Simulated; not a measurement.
# TaTeP (model structure): what the settings do to the optical spectrum, part 2 of 2

Aim: to see which settings the spectrum of TaTeP (model structure) depends on, and what each costs. The cell was made here by substitution or stacking, whether or not such a phase is known.

DFT, PBE, plane-wave PAW, default files, scalar-relativistic, independent-particle optical response without local fields.

So far. Step 4 (Functional r2SCAN): The strongest peak goes from 4.98 to 5.23 eV, at 2.2 times the base run's time. Step 5 (Line width, 0.2 eV): The strongest peak hardly moves (4.984 to 4.992 eV), at about the same cost.

**7. Spin-orbit coupling**

Does spin-orbit coupling matter here? It needs spinor wave functions, so it costs several times more.

This step: DFT, PBE, plane-wave PAW, default files, with spin-orbit coupling, independent-particle optical response without local fields.

Input file input.yaml:

```yaml
crystal:
  lattice:
    - [3.5849624957, 0.0, 0.0]
    - [0.0, 3.5849624957, 0.0]
    - [0.0, 0.0, 21.6]
  atoms:
    - { symbol: Ta, position: [0.0, 0.0, 0.4171519998] }
    - { symbol: Ta, position: [0.5, 0.5, 0.5828480002] }
    - { symbol: Te, position: [0.5, 0.5, 0.3472436304] }
    - { symbol: Te, position: [0.0, 0.0, 0.6527563696] }
    - { symbol: P, position: [0.5, 0.0, 0.5] }
    - { symbol: P, position: [0.0, 0.5, 0.5] }
kpoints:
  mp_grid: { grid: [10, 10, 1] }
scf:
  occupations: { method: fermi_dirac, width: 0.1 }
hamiltonian:
  xc: pbe
  pseudopotentials: { kind: paw_fr }
magnetization:
  noncollinear: true
  spin_orbit: true
output:
  optics:
    e_range: [0, 12]
    de: 0.05
    sigma: 0.1
    drude_damping: 0.03
    nscf_kmesh: { grid: [14, 14, 1] }
    bands: { spectra_wanted_up_to: 12 }
```

The run is started by

```sh
$ dft run input.yaml --threads 4 --pin off --max-ram 8192MiB --backend cpu --events-out ev --progress --plain --runs-dir out
```

Elapsed: 20 min, on 4 threads of Arm Neoverse V1, shared host; peak memory 5.2 GiB.

Read-outs, printed or worked out from the files:

| Property | Result |
| --- | --- |
| strongest absorbance peak | 5.095 eV |
| peak absorbance | 28.79 % |
| bands summed | 206 |
| spectra valid up to | 19.02 eV |
| program's estimate of the k-sum error in Im epsilon | 0.16 % |
| electrons in the f-sum | 47.01 |

The absorbance of the free sheet has structure finer than the step of the table below, so its rows give means over 0.5 eV, whole bins alone (the curve runs from 0.3 to 12 eV). Peaks (eV: height): base run 0.85: 23.5, 1.75: 13.9, 5.00: 29.4; spin-orbit coupling 0.85: 19.9, 1.60: 12.7, 5.10: 28.8.

The runs together. The absorbance of the free sheet by photon energy; means over each step:

```
photon energy (eV)  base run (%)  spin-orbit coupling (%)
               1.0          15.9                     15.2
               1.5          11.1                     11.2
               2.0          10.4                     11.0
               2.5          11.1                     10.9
               3.0          16.5                     16.4
               3.5          18.5                     19.5
               4.0          21.2                     20.4
               4.5          26.1                     25.4
               5.0          28.3                     27.7
               5.5          26.5                     26.1
               6.0          24.8                     25.0
               6.5          23.4                     23.3
               7.0          21.3                     21.3
               7.5          18.9                     19.5
               8.0          14.5                     14.8
               8.5          14.2                     14.0
               9.0          11.7                     12.1
               9.5          10.0                     10.4
              10.0          9.90                     9.54
              10.5          9.69                     9.48
              11.0          7.89                     8.14
              11.5          6.77                     6.70
```

The strongest peak goes from 4.98 to 5.09 eV, at 13 times the base run's time.

**8. Coarser mesh, 6×6×1**

The spectrum is a sum over the zone, so the mesh is the first thing to converge.

This step: DFT, PBE, plane-wave PAW, default files, scalar-relativistic, independent-particle optical response without local fields.

Edit input.yaml of step 7 so:

```diff
@@ -18,6 +18,3 @@
   xc: pbe
-  pseudopotentials: { kind: paw_fr }
-magnetization:
-  noncollinear: true
-  spin_orbit: true
+  pseudopotentials: { kind: paw }
 output:
@@ -28,3 +25,3 @@
     drude_damping: 0.03
-    nscf_kmesh: { grid: [14, 14, 1] }
+    nscf_kmesh: { grid: [6, 6, 1] }
     bands: { spectra_wanted_up_to: 12 }
```

Wall time 35 s (4 threads); peak memory 1.5 GiB; 2.2 min of CPU time.

Read-outs, printed or worked out from the files:

| Item | Value |
| --- | --- |
| strongest absorbance peak | 4.986 eV |
| peak absorbance | 29.45 % |
| bands summed | 103 |
| spectra valid up to | 18.99 eV |
| program's estimate of the k-sum error in Im epsilon | 0.19 % |
| electrons in the f-sum | 47.10 |

The absorbance of the free sheet has structure finer than the step of the table below, so its rows give means over 0.25 eV, whole bins alone (the curve runs from 0.3 to 12 eV). Peaks (eV: height): base run 0.850: 23.5, 1.750: 13.9, 5.000: 29.4; coarser mesh, 6×6×1 0.850: 23.5, 1.750: 13.9, 5.000: 29.4.

The runs together. The absorbance of the free sheet by photon energy; means over each step:

```
photon energy (eV)  base run (%)  coarser mesh, 6×6×1 (%)
              0.50          5.91                     5.90
              0.75          17.2                     17.2
              1.00          15.5                     15.5
              1.25          9.82                     9.86
              1.50          10.9                     10.9
              1.75          13.3                     13.3
              2.00          9.83                     9.83
              2.25          9.19                     9.18
              2.50          11.6                     11.6
              2.75          12.6                     12.6
              3.00          16.8                     16.8
              3.25          18.5                     18.5
              3.50          18.1                     18.1
              3.75          19.8                     19.8
              4.00          20.9                     20.9
              4.25          23.3                     23.3
              4.50          27.0                     27.0
              4.75          27.2                     27.2
              5.00          28.9                     28.9
              5.25          27.6                     27.6
              5.50          26.2                     26.2
              5.75          26.8                     26.8
              6.00          25.0                     25.0
              6.25          22.3                     22.3
              6.50          23.9                     23.9
              6.75          22.2                     22.2
              7.00          21.5                     21.5
              7.25          20.6                     20.6
              7.50          19.4                     19.4
              7.75          15.7                     15.7
              8.00          14.5                     14.5
              8.25          14.0                     14.0
              8.50          14.6                     14.6
              8.75          13.1                     13.1
              9.00          11.7                     11.7
              9.25          10.6                     10.6
              9.50          10.1                     10.1
              9.75          9.77                     9.74
             10.00          10.1                     10.1
             10.25          9.37                     9.36
             10.50          9.67                     9.67
             10.75          9.63                     9.63
             11.00          7.75                     7.76
             11.25          6.93                     6.93
             11.50          6.69                     6.68
             11.75          6.92                     6.92
```

The strongest peak hardly moves (4.984 to 4.986 eV), in 38 % of the base run's time.

**9. Outcome**

```yaml
strongest_absorbance_peak: 4.98 eV
peak_absorbance: 29.4 %
```

**Reading.** In the base run the highest peak of the absorbance, the carriers’ rise at the lowest energies apart, is 29.4 % of normally incident light, at 4.98 eV (E ∥ x, up to 12 eV). The carriers' damping of 0.03 eV is typed, not computed; it shapes the response at the lowest energies. Spin-orbit coupling is left out of the base run although heavy atoms are present. In the base run the cell is 21.6 Å high, and the in-plane polarisability is (ε − 1) times that height over 4π; a run in another cell uses its own height. The Fermi-Dirac width of 0.1 eV acts as an electron temperature of 1200 K in the carriers' term. Besides steps told in other documents, this task had 1 run with a known fault of program or setting; those not told in a step above aren't shown.

[Logs are printed without paths, hosts, clocks, repeated set-up lines and the standing remarks that a program may print on its own settings, such as how far it seeks lower states.]

[Hosts, paths, dates, database ids (printed as entryN), source tags and the programs' standing remarks are cut or masked in the printed files.]
